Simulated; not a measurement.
# The valence band of Ce as photoemission sees it, part 2 of 5

What would valence photoemission of Ce look like, and what sets its shape?

DFT, PBE, plane-wave PAW, default files, scalar-relativistic (the session's first sound run).

So far. Step 2 (Self-consistent run, DOS and bands): At this lattice the functional leaves a pressure of -4.9 GPa, which narrows the bands against the functional's own equilibrium. At the Fermi level the DOS is 4.53 states/eV a cell, and on the broadened curves Ce 4f holds 66 % of the total there.

In doubt: a part-filled 4f shell, where there is one, can sit in one of many states, so energies may not be the lowest and differences between runs may mislead; derivatives with an open 4f shell can jump between states, which bears on forces and vibrations.

**3. With spin–orbit coupling**

This step: DFT, PBE, plane-wave PAW, default files, with spin-orbit coupling.

Spin–orbit coupling splits and shifts levels of heavy atoms, so the bands are solved again with spinors.

input.yaml reads:

```yaml
crystal:
  lattice:
    - [0.0, 2.5806, 2.5806]
    - [2.5806, 0.0, 2.5806]
    - [2.5806, 2.5806, 0.0]
  atoms:
    - { symbol: Ce, position: [0.0, 0.0, 0.0], spin: 1.0, spin_axis: [0, 0, 1] }
magnetization:
  noncollinear: true
  spin_orbit: true
kpoints:
  mp_grid: { grid: [14, 14, 14] }
  band_path:
    path:
      - [[0.0, 0.0, 0.0], [0.5, 0.0, 0.5], [0.625, 0.25, 0.625]]
      - [[0.375, 0.375, 0.75], [0.0, 0.0, 0.0], [0.5, 0.5, 0.5], [0.5, 0.25, 0.75], [0.5, 0.0, 0.5]]
    npoints: 15
scf:
  occupations: { method: fermi_dirac, width: 0.05 }
  n_extra_bands: 16
hamiltonian:
  xc: pbe
  pseudopotentials: { kind: paw_fr }
output:
  forces: true
  stress: true
  dos:
    projected: true
    de: 0.05
    e_range: [-28, 12]
    nscf_kmesh: { grid: [24, 24, 24] }
    method: { smearing: { sigma: 0.08, scheme: gaussian } }
  fatbands: true
```

Started as:

```
> dft run input.yaml --threads 2 --pin off --max-ram 4096MiB --backend cpu --events-out ev --progress --plain --runs-dir out
```

Numbers of over 12 decimals in the logs are rounded to 6 here.

What it wrote:

```text
Warning: output.stress: scf.convergence.dr2_threshold = 1e-7 eV (the SCF's general default) is looser than the 1e-10 eV advised for a printed stress (1e-10 eV for each atom of the cell: 1). What an SCF threshold leaves in a stress goes as its square root, and in the free energy as the threshold itself, and one threshold admits the most on a small cell: [figures from the program's tests cut] Set scf.convergence.dr2_threshold to 1e-10 eV or tighter. The threshold is an SCF's pass mark: one that does not reach it within its budget of iterations ends unconverged, or closes short of it on a stop that the run arms, and scf.convergence.dr2_threshold's page says what that costs each kind of run
[...]
Crystal: 1 atoms, lattice volume = 34.371 Å³
Basis set: ecut = 420 eV, 645 PW (Γ), exchange–correlation on 50×50×50 points (8 copies of the dense FFT grid, shifted against one another)
Bands: 28, of which v1, the nominal top of the filled ones, is band 12 counted from 1 (11 counted from 0)
Symmetry: 8 space group operations + 8 with time reversal
[...]
k-points: 244 of 2744 (time reversal used)
Projection manifold: j_resolved (fully-relativistic pseudo-atomic orbitals)
[...]
Starting moments: Σ|m| = 1 μB on 1 of 1 site
[...]
SCF iter   1: F=—  HF=-6584.901686 eV  |F-HF|=—  |Δ(HF+E_count)|=         —  Δρ=2.26e-1  dr2=1.14e1  dr2_m=1.74e-1  ethr=3.10e-3  |M|=2.62e-1 ∫|m|=2.64e-1 μB  |m|>n=0.0e0 m-floor=0.0e0 τ_xc=0.0e0 mc-row=0.0e0  β_m=0.30  ⟨swp⟩=5.3  Hψ=37478  notcnv=0  defer=11
[...]
SCF iter  30: F=—  HF=-6581.332900 eV  |F-HF|=—  |Δ(HF+E_count)|=   3.00e-5  Δρ=1.03e-3  dr2=3.36e-4  dr2_m=8.27e-5  ethr=6.57e-11  |M|=5.05e-1 ∫|m|=5.06e-1 μB  |m|>n=0.0e0 m-floor=0.0e0 τ_xc=5.3e-4 mc-row=0.0e0  β_m=0.30  ⟨swp⟩=3.1  Hψ=14536  notcnv=0  defer=1
[...]
spin-set hold was let go at iteration 30 (at or past its limit, not by a criterion on the site moments or on the charge that they waited for): the magnetisation degrees of freedom join the quasi-Newton model from the next iteration; the mixer history was flushed
SCF iter  31: F=—  HF=-6581.333080 eV  |F-HF|=—  |Δ(HF+E_count)|=   1.80e-4  Δρ=2.09e-3  dr2=1.45e-3  dr2_m=9.74e-6  ethr=6.57e-11  |M|=4.96e-1 ∫|m|=4.97e-1 μB  |m|>n=0.0e0 m-floor=0.0e0 τ_xc=5.4e-4 mc-row=0.0e0  β_m=0.25  ⟨swp⟩=4.9  Hψ=22820  notcnv=0  defer=1
[...]
SCF iter  49: F=-6581.333106 eV  HF=-6581.333106 eV  |F-HF|=8.19e-10  |Δ(HF+E_count)|=   1.04e-8  Δρ=1.33e-6  dr2=3.49e-10  dr2_m=1.76e-10  ethr=2.02e-11  |M|=6.87e-1 ∫|m|=6.88e-1 μB  |m|>n=0.0e0 m-floor=0.0e0 τ_xc=1.3e-3 mc-row=0.0e0  ⟨swp⟩=3.8  Hψ=17304  notcnv=0
at 1 of the mixer's solves, the last at iteration 35, it left a direction of its history that read negative out of its fit and stepped the other way along it
SCF 1 converged in 49 iterations: F = -6581.333106 eV  dr2 = 3.49e-10
[...]
NSCF: frozen V_eff on 92 k-points
[...]
SCF converged after 49 iterations
Magnetization: |M| = 0.6866 μB,  M = (-0.0000, -0.0000, +0.6866) μB
Absolute magnetization: 0.6919 μB (∫|m|, with the PAW one-centre terms)
  site 0: m = (+0.0000, +0.0000, +0.6106) μB, |m| = 0.6106 μB  (R = 1.51 Å)
Free energy (F): -6581.333106 eV
[...]
Internal energy: -6581.290035 eV  (E = F + TS)
E sigma→0 (E₀):  -6581.311570 eV
Entropy (-TS):   -0.043071 eV (-43.071 meV/atom)
Fermi energy:    12.216705 eV
[...]
--- Stress (GPa, compression-positive) ---
       -4.878245       0.000000       0.000000
        0.000000      -4.878245       0.000000
        0.000000       0.000000      -4.896933
  P = ⅓ Tr σ = -4.8845 GPa (-48.845 kbar)
--- Band table (eV; the first three rows and the last of 244) ---
  k-point 0: bands = [... 8 lower, 8.8447, 9.0298, 11.9766, 12.2919, 12.3402, 12.4168, 12.4641, 12.6979, ... 12 higher]
  k-point 1: bands = [... 8 lower, 9.0059, 9.1914, 11.9517, 12.2913, 12.3406, 12.4170, 12.4256, 12.6931, ... 12 higher]
  k-point 2: bands = [... 8 lower, 9.4401, 9.6269, 11.8978, 12.2818, 12.3391, 12.3452, 12.4230, 12.6738, ... 12 higher]
  k-point 243: bands = [... 8 lower, 10.1551, 10.2862, 10.7439, 10.9409, 12.4476, 12.4597, 12.4631, 12.5665, ... 12 higher]
```

It took 3.1 min on 2 threads of Arm Neoverse V2, shared host; peak memory 1.1 GiB; 6.3 min of CPU time.

This step gave:

| Quantity | Value |
| --- | --- |
| free energy | -6581.3331 eV |
| energy at zero smearing | -6581.3116 eV |
| smearing term TS | 0.04307 eV |
| magnetization | 0.6866 μB |
| absolute magnetization | 0.6919 μB |
| symmetry operations | 8 |
| pressure | -4.884 GPa |
| share of occupied states in no projected shell | 0.0014 of the occupied states in the window |
| DOS at the Fermi level | 4.686 states/eV/cell |

Electronic bands along the path, in eV, zero at the Fermi level; # counts the bands kept:

| point | #1 | #2 | #3 | #4 | #5 | #6 | #7 | #8 |
| --- | --- | --- | --- | --- | --- | --- | --- | --- |
| Γ | -3.37 | -3.19 | -0.24 | 0.08 | 0.12 | 0.20 | 0.25 | 0.48 |
| 0.47 of the way | -1.67 | -1.50 | -0.70 | -0.40 | -0.03 | 0.21 | 0.24 | 0.34 |
| X | -2.06 | -1.93 | -1.47 | -1.28 | 0.21 | 0.26 | 0.29 | 0.33 |
| 0.53 of the way | -1.81 | -1.68 | -1.16 | -0.96 | 0.21 | 0.26 | 0.29 | 0.34 |
| U | -1.41 | -1.25 | -0.40 | -0.21 | 0.16 | 0.24 | 0.28 | 0.34 |
| jump to K | -1.41 | -1.25 | -0.40 | -0.21 | 0.17 | 0.23 | 0.27 | 0.35 |
| 0.47 of the way | -1.06 | -0.87 | -0.37 | -0.14 | -0.02 | 0.18 | 0.25 | 0.31 |
| Γ | -3.37 | -3.19 | -0.24 | 0.08 | 0.12 | 0.20 | 0.25 | 0.48 |
| 0.47 of the way | -2.11 | -1.92 | -0.29 | 0.03 | 0.12 | 0.15 | 0.23 | 0.41 |
| L | -1.82 | -1.62 | -0.14 | 0.20 | 0.22 | 0.25 | 0.32 | 0.41 |
| 0.53 of the way | -0.72 | -0.57 | -0.50 | -0.33 | 0.17 | 0.19 | 0.31 | 0.38 |
| W | -0.91 | -0.76 | -0.05 | -0.04 | 0.14 | 0.20 | 0.28 | 0.30 |
| 0.47 of the way | -1.53 | -1.39 | -0.92 | -0.72 | 0.19 | 0.26 | 0.27 | 0.34 |
| X | -2.06 | -1.93 | -1.47 | -1.28 | 0.21 | 0.26 | 0.29 | 0.33 |

Of the projections kept (Ce s, Ce d, Ce f, not projected), the largest for each band there; the rest of the weight can lie on other orbitals:

| point | #1 | #2 | #3 | #4 | #5 | #6 | #7 | #8 |
| --- | --- | --- | --- | --- | --- | --- | --- | --- |
| Γ | Ce s 1.00 | Ce s 1.00 | Ce f 0.99 | Ce f 1.00 | Ce f 1.00 | Ce f 1.00 | Ce f 0.99 | Ce f 1.00 |
| X | Ce d 0.94 | Ce d 0.94 | Ce d 1.00 | Ce d 1.00 | Ce f 0.99 | Ce f 1.00 | Ce f 1.00 | Ce f 1.00 |
| U | Ce d 0.88 | Ce d 0.90 | Ce d 0.88 | Ce d 0.88 | Ce f 0.95 | Ce f 0.91 | Ce f 0.97 | Ce f 0.96 |
| K | Ce d 0.88 | Ce d 0.90 | Ce d 0.88 | Ce d 0.88 | Ce f 0.95 | Ce f 0.92 | Ce f 0.96 | Ce f 0.97 |
| Γ | Ce s 1.00 | Ce s 1.00 | Ce f 0.99 | Ce f 1.00 | Ce f 1.00 | Ce f 1.00 | Ce f 0.99 | Ce f 1.00 |
| L | Ce d 0.81 | Ce d 0.81 | Ce f 0.99 | Ce f 0.99 | Ce f 1.00 | Ce f 0.99 | Ce f 0.99 | Ce f 1.00 |

The DOS has structure finer than the step of the table below, so its rows give means over 1 eV, whole bins alone (the curve runs from -21.1 to 1.02 eV). Peaks (eV: height): total -19.3: 6.28, -16.9: 5.42, 0.3: 14.7, 0.7: 16.1; Ce 4f 0.3: 13.8, 0.7: 14.9; Ce 5d -1.1: 1.67, -0.4: 1.42, 0.7: 1.05; Ce 6s -19.2: 0.0507, -16.8: 0.0586, -1.3: 0.416, 0.0: 0.150; Ce 6p* 0.7: 0.0835.

* holds the states left over by the projection beside any projected weight of its own. DOS against E, zero at the Fermi level; means over each step; values in states/eV/cell:

| E (eV) | total | Ce 4f | Ce 5d | Ce 6s | Ce 6p* | Ce 5p |
| --- | --- | --- | --- | --- | --- | --- |
| -20 | 0.0292 | 1.8e-5 | 5.9e-4 | 6.8e-5 | 0 | 0.0285 |
| -19 | 1.97 | 8.0e-4 | 0.0284 | 0.0191 | 0 | 1.92 |
| -18 | 2.2e-4 | 0 | 0 | 7.5e-7 | 0 | 2.2e-4 |
| -17 | 1.87 | 0.00110 | 0.0417 | 0.0218 | 0 | 1.81 |
| -16 | 2.13 | 0.00113 | 0.0239 | 0.0111 | 0 | 2.09 |
| -15 | 2.4e-5 | 0 | 0 | 0 | 0 | 2.4e-5 |
| -14 | 0 | 0 | 0 | 0 | 0 | 0 |
| -13 | 0 | 0 | 0 | 0 | 0 | 0 |
| -12 | 0 | 0 | 0 | 0 | 0 | 0 |
| -11 | 0 | 0 | 0 | 0 | 0 | 0 |
| -10 | 0 | 0 | 0 | 0 | 0 | 0 |
| -9 | 0 | 0 | 0 | 0 | 0 | 0 |
| -8 | 0 | 0 | 0 | 0 | 0 | 0 |
| -7 | 0 | 0 | 0 | 0 | 0 | 0 |
| -6 | 0 | 0 | 0 | 0 | 0 | 0 |
| -5 | 0 | 0 | 0 | 0 | 0 | 0 |
| -4 | 0 | 0 | 0 | 1.2e-5 | 0 | 0 |
| -3 | 0.0490 | 0 | 6.8e-4 | 0.0472 | 0.00111 | 0 |
| -2 | 0.444 | 0.00648 | 0.231 | 0.196 | 0.0101 | 0 |
| -1 | 1.90 | 0.206 | 1.39 | 0.263 | 0.0353 | 0 |
| 0 | 7.16 | 5.88 | 1.11 | 0.107 | 0.0609 | 0 |

Side by side:

| quantity | this run | base run | difference |
| --- | --- | --- | --- |
| DOS at the Fermi level (states/eV/cell) | 4.6865 | 4.5272 | 0.159 |

**4. With a Hubbard U**

This step: DFT, PBE+U, plane-wave PAW, default files, scalar-relativistic.

Semilocal functionals spread d and f electrons too much; a Hubbard U localises them.

input.yaml reads:

```yaml
crystal:
  lattice:
    - [0.0, 2.5806, 2.5806]
    - [2.5806, 0.0, 2.5806]
    - [2.5806, 2.5806, 0.0]
  atoms:
    - { symbol: Ce, position: [0.0, 0.0, 0.0], spin: 1.0 }
magnetization:
  spin_polarized: true
kpoints:
  mp_grid: { grid: [14, 14, 14] }
  band_path:
    path:
      - [[0.0, 0.0, 0.0], [0.5, 0.0, 0.5], [0.625, 0.25, 0.625]]
      - [[0.375, 0.375, 0.75], [0.0, 0.0, 0.0], [0.5, 0.5, 0.5], [0.5, 0.25, 0.75], [0.5, 0.0, 0.5]]
    npoints: 15
scf:
  occupations: { method: fermi_dirac, width: 0.05 }
  n_extra_bands: 8
hamiltonian:
  xc: pbe
  pseudopotentials: { kind: paw }
  hubbard: [{ species: Ce, l: f, u_eff: 5 }]
output:
  forces: true
  stress: true
  dos:
    projected: true
    de: 0.05
    e_range: [-28, 12]
    nscf_kmesh: { grid: [24, 24, 24] }
  fatbands: true
```

What it wrote:

```text
[...]
Crystal: 1 atoms, lattice volume = 34.371 Å³
Basis set: ecut = 420 eV, 645 PW (Γ), exchange–correlation on 50×50×50 points (8 copies of the dense FFT grid, shifted against one another)
Bands: 18, of which v1, the nominal top of the filled ones, is band 6 counted from 1 (5 counted from 0)
Symmetry: 48 space group operations
[...]
k-points: 104 of 2744
[...]
SCF iter   1: F=—  HF=-6575.891747 eV  |F-HF|=—  |Δ(HF+E_count)|=         —  Δρ=1.02e-1 (↑3.69e-2 ↓1.02e-1)  dr2=2.35e0  dr2_m=4.76e-1  M=1.071 μB ∫|m|=1.071 μB  β_m=0.30  ethr=3.10e-3  ⟨swp⟩=5.5  Hψ=18644  notcnv=0  defer=104
[...]
SCF iter   6: F=—  HF=-6574.818281 eV  |F-HF|=—  |Δ(HF+E_count)|=   1.31e-4  Δρ=1.47e-4 (↑1.47e-4 ↓1.39e-4)  dr2=1.67e-6  dr2_m=6.15e-6  M=1.172 μB ∫|m|=1.172 μB  β_m=0.93  ethr=3.37e-7  ⟨swp⟩=2.1  Hψ=5612  notcnv=0
Bands: 14, of which v1, the nominal top of the filled ones, is band 6 counted from 1 (5 counted from 0)
Symmetry: 16 space group operations
k-points: 244 of 2744
[...]
SCF iter   1: F=—  HF=-6574.826472 eV  |F-HF|=—  |Δ(HF+E_count)|=         —  Δρ=2.27e-2 (↑2.27e-2 ↓1.11e-3)  dr2=3.55e-2  dr2_m=4.35e-2  M=1.203 μB ∫|m|=1.210 μB  ethr=8.33e-6  ⟨swp⟩=7.8  Hψ=43426  notcnv=0  defer=21
iteration 1: the SCF starts in the orbital order of the open f shells that the search before it chose, by its bands or by converging an SCF in each of two, with that order's moments; no other order was found more than 0.2 meV higher (one found slightly lower counts as degenerate)
[...]
SCF iter   2: F=—  HF=-6574.833300 eV  |F-HF|=—  |Δ(HF+E_count)|=   6.83e-3  Δρ=1.59e-3 (↑5.79e-4 ↓1.59e-3)  dr2=3.52e-4  dr2_m=2.63e-4  M=1.216 μB ∫|m|=1.230 μB  β_m=0.30  ethr=8.33e-6  ⟨swp⟩=3.2  Hψ=23221  notcnv=0
[...]
SCF iter   8: F=-6574.833850 eV  HF=-6574.833850 eV  |F-HF|=5.38e-9  |Δ(HF+E_count)|=   1.64e-7  Δρ=2.31e-6 (↑2.15e-6 ↓2.31e-6)  dr2=2.69e-10  dr2_m=1.48e-9  M=1.233 μB ∫|m|=1.248 μB  ethr=7.80e-11  ⟨swp⟩=2.1  Hψ=21592  notcnv=0
SCF 1 converged in 8 iterations: F = -6574.833850 eV  dr2 = 2.69e-10
[...]
SCF converged after 14 iterations (6 of them in the search for the orbital order of the open f shells)
Magnetization: 1.2326 μB (6.6163 up, 5.3837 down)
Absolute magnetization: 1.2372 μB (∫|ρ↑−ρ↓|, with the PAW one-centre terms)
[...]
Per-site moments (μB) at R_I (Å): [(1.129232, 1.505427)]
Free energy (F): -6574.833850 eV
[...]
Internal energy: -6574.820349 eV  (E = F + TS)
E sigma→0 (E₀):  -6574.827100 eV
Entropy (-TS):   -0.013502 eV (-13.502 meV/atom)
Fermi energy:    12.435037 eV
[...]
--- Stress (GPa, compression-positive) ---
        2.635153       0.000000       0.000000
        0.000000       1.737144       0.000000
        0.000000       0.000000       2.635153
  P = ⅓ Tr σ = 2.3358 GPa (23.358 kbar)
--- Band table (eV; the first three rows and the last of 488) ---
  k-point 0 ↑: bands = [... 2 lower, -4.4946, -4.4946, 8.8172, 10.1738, 13.7091, 13.7091, 13.8077, 14.9118, ... 4 higher]
  k-point 1 ↑: bands = [... 2 lower, -4.5047, -4.5041, 8.9793, 10.1557, 13.5274, 13.7909, 13.8387, 14.9869, ... 4 higher]
  k-point 2 ↑: bands = [... 2 lower, -4.5308, -4.5307, 9.4161, 10.1095, 13.1598, 13.9640, 13.9680, 14.9439, ... 4 higher]
  k-point 243 ↓: bands = [... 2 lower, -4.5981, -4.5981, 10.2921, 10.8892, 15.5818, 15.6510, 15.6510, 15.9866, ... 4 higher]
Occupation matrices written to <dir>
```

It took 37 s on 2 threads; peak memory 0.89 GiB.

Numbers from this step:

```yaml
free_energy: -6574.8339 eV
energy_at_zero_smearing: -6574.8271 eV
smearing_term_ts: 0.01350 eV
fermi_energy: 12.44 eV
magnetization: 1.233 μB
absolute_magnetization: 1.237 μB
site_moments: 1.129 μB
symmetry_operations: 16
pressure: 2.336 GPa
share_of_occupied_states_in_no_projected_shell: 0.001 of the occupied states in the window
dos_at_the_fermi_level: 1.648 states/eV/cell
```

The electronic bands at the labelled points (eV, zero at the Fermi level; # counts the bands kept):

| point | up #2 | up #3 | up #4 | up #5 | down #1 | down #2 | down #3 | down #4 |
| --- | --- | --- | --- | --- | --- | --- | --- | --- |
| Γ | -2.26 | 1.28 | 1.28 | 1.38 | -3.34 | 1.43 | 1.71 | 1.71 |
| 0.47 of the way | -1.90 | -0.43 | 1.41 | 2.21 | -1.65 | -0.34 | 1.63 | 2.66 |
| X | -2.28 | -1.64 | 2.66 | 2.68 | -2.14 | -1.54 | 3.15 | 3.22 |
| 0.53 of the way | -2.01 | -1.31 | 2.47 | 2.63 | -1.87 | -1.20 | 2.88 | 3.16 |
| U | -1.53 | -0.53 | 1.72 | 2.52 | -1.40 | -0.38 | 2.06 | 3.01 |
| jump to K | -1.57 | -0.56 | 1.75 | 2.53 | -1.28 | -0.24 | 2.04 | 3.03 |
| 0.47 of the way | -1.21 | 0.07 | 0.78 | 2.07 | -0.95 | 0.31 | 1.11 | 2.28 |
| Γ | -2.26 | 1.28 | 1.28 | 1.38 | -3.34 | 1.43 | 1.71 | 1.71 |
| 0.47 of the way | -2.34 | 0.52 | 1.58 | 1.59 | -2.06 | 0.80 | 1.78 | 1.96 |
| L | -2.05 | 1.07 | 1.14 | 2.19 | -1.77 | 1.28 | 1.47 | 2.54 |
| 0.53 of the way | -0.83 | -0.38 | 1.17 | 2.06 | -0.57 | -0.18 | 1.42 | 2.41 |
| W | -1.04 | 0.36 | 0.36 | 1.87 | -0.84 | 0.52 | 0.67 | 2.25 |
| 0.47 of the way | -1.71 | -1.03 | 2.08 | 2.43 | -1.56 | -0.92 | 2.42 | 2.92 |
| X | -2.28 | -1.64 | 2.66 | 2.68 | -2.14 | -1.54 | 3.15 | 3.22 |

Of the projections kept (Ce s, Ce d, Ce f, not projected), the largest for each band there; the rest of the weight can lie on other orbitals:

| point | up #2 | up #3 | up #4 | up #5 | down #1 | down #2 | down #3 | down #4 |
| --- | --- | --- | --- | --- | --- | --- | --- | --- |
| Γ | Ce f 1.00 | Ce d 1.00 | Ce d 1.00 | Ce d 1.00 | Ce s 1.00 | Ce d 1.00 | Ce d 1.00 | Ce d 1.00 |
| X | Ce d 0.94 | Ce d 1.00 | Ce f 0.94 | Ce f 0.99 | Ce d 0.94 | Ce d 1.00 | Ce f 0.88 | Ce f 0.99 |
| U | Ce d 0.94 | Ce d 0.95 | Ce d 0.72 | Ce f 0.97 | Ce d 0.95 | Ce d 0.95 | Ce d 0.73 | Ce f 0.76 |
| K | Ce d 0.94 | Ce d 0.95 | Ce d 0.75 | Ce f 0.89 | Ce d 0.94 | Ce d 0.95 | Ce d 0.76 | Ce f 0.80 |
| Γ | Ce f 1.00 | Ce d 1.00 | Ce d 1.00 | Ce d 1.00 | Ce s 1.00 | Ce d 1.00 | Ce d 1.00 | Ce d 1.00 |
| L | Ce d 0.81 | Ce d 1.00 | Ce d 1.00 | Ce f 0.52 | Ce d 0.81 | Ce d 1.00 | Ce d 1.00 | not projected 0.59 |

Simulated valence spectra by photon energy, shown to 13 eV, since a deeper line would dwarf them at some energies; the 100 % can be that line's tail at the edge; this run's widths, added to any smearing of the DOS itself: Gaussian 0.1 eV, Lorentzian 0.05 eV plus 0.03 an eV of depth. Table of intensity by binding energy, zero at the Fermi level; values in % of the maximum within 13 eV:

| binding energy (eV) | 21.2 eV | 60 eV | 150 eV | 1486.7 eV | 5950 eV |
| --- | --- | --- | --- | --- | --- |
| -1 | 0.629 | 0.105 | 0.0736 | 0.362 | 1.28 |
| 0 | 51.1 | 3.62 | 1.45 | 18.1 | 46.4 |
| 1 | 99.0 | 6.27 | 2.06 | 35.0 | 97.4 |
| 2 | 21.1 | 4.21 | 3.29 | 11.1 | 31.9 |
| 3 | 1.30 | 4.23 | 4.19 | 4.85 | 7.50 |
| 4 | 0.297 | 0.380 | 0.360 | 0.607 | 1.77 |
| 5 | 0.150 | 0.147 | 0.131 | 0.360 | 1.65 |
| 6 | 0.0914 | 0.0873 | 0.0709 | 0.316 | 1.82 |
| 7 | 0.0619 | 0.0657 | 0.0478 | 0.328 | 2.11 |
| 8 | 0.0448 | 0.0584 | 0.0376 | 0.372 | 2.55 |
| 9 | 0.0340 | 0.0589 | 0.0336 | 0.446 | 3.17 |
| 10 | 0.0267 | 0.0657 | 0.0338 | 0.562 | 4.07 |
| 11 | 0.0215 | 0.0801 | 0.0377 | 0.743 | 5.45 |
| 12 | - | 0.106 | 0.0470 | 1.04 | 7.71 |

Spectra as before, but with a recipe of its own (widths, and in some runs the light), which changes peak heights and what is resolved: Gaussian 0.1 eV, Lorentzian 0.05 eV plus 0.03 times the binding energy, unpolarised light, analyser at 54.7°, Fermi edge at 300 K; some photon energies differ too.

The two runs compared:

| quantity | this run | base run | difference |
| --- | --- | --- | --- |
| DOS at the Fermi level (states/eV/cell) | 1.6476 | 4.5272 | -2.88 |

(Part 2 of 5 ends here.)

[Logs are printed without paths, hosts, clocks, repeated set-up lines and the standing remarks that a program may print on its own settings, such as how far it seeks lower states.]

[Hosts, paths, dates, database ids (printed as entryN), source tags and the programs' standing remarks are cut or masked in the printed files.]

[Maps of the electrostatic potential energy from the program leave out the sawtooth potential of an applied field or a dipole correction, so their vacuum need not be flat; work functions include it.]

[Peak lists hold at most the 14 tallest peaks of each spectrum; further lines can be left out.]
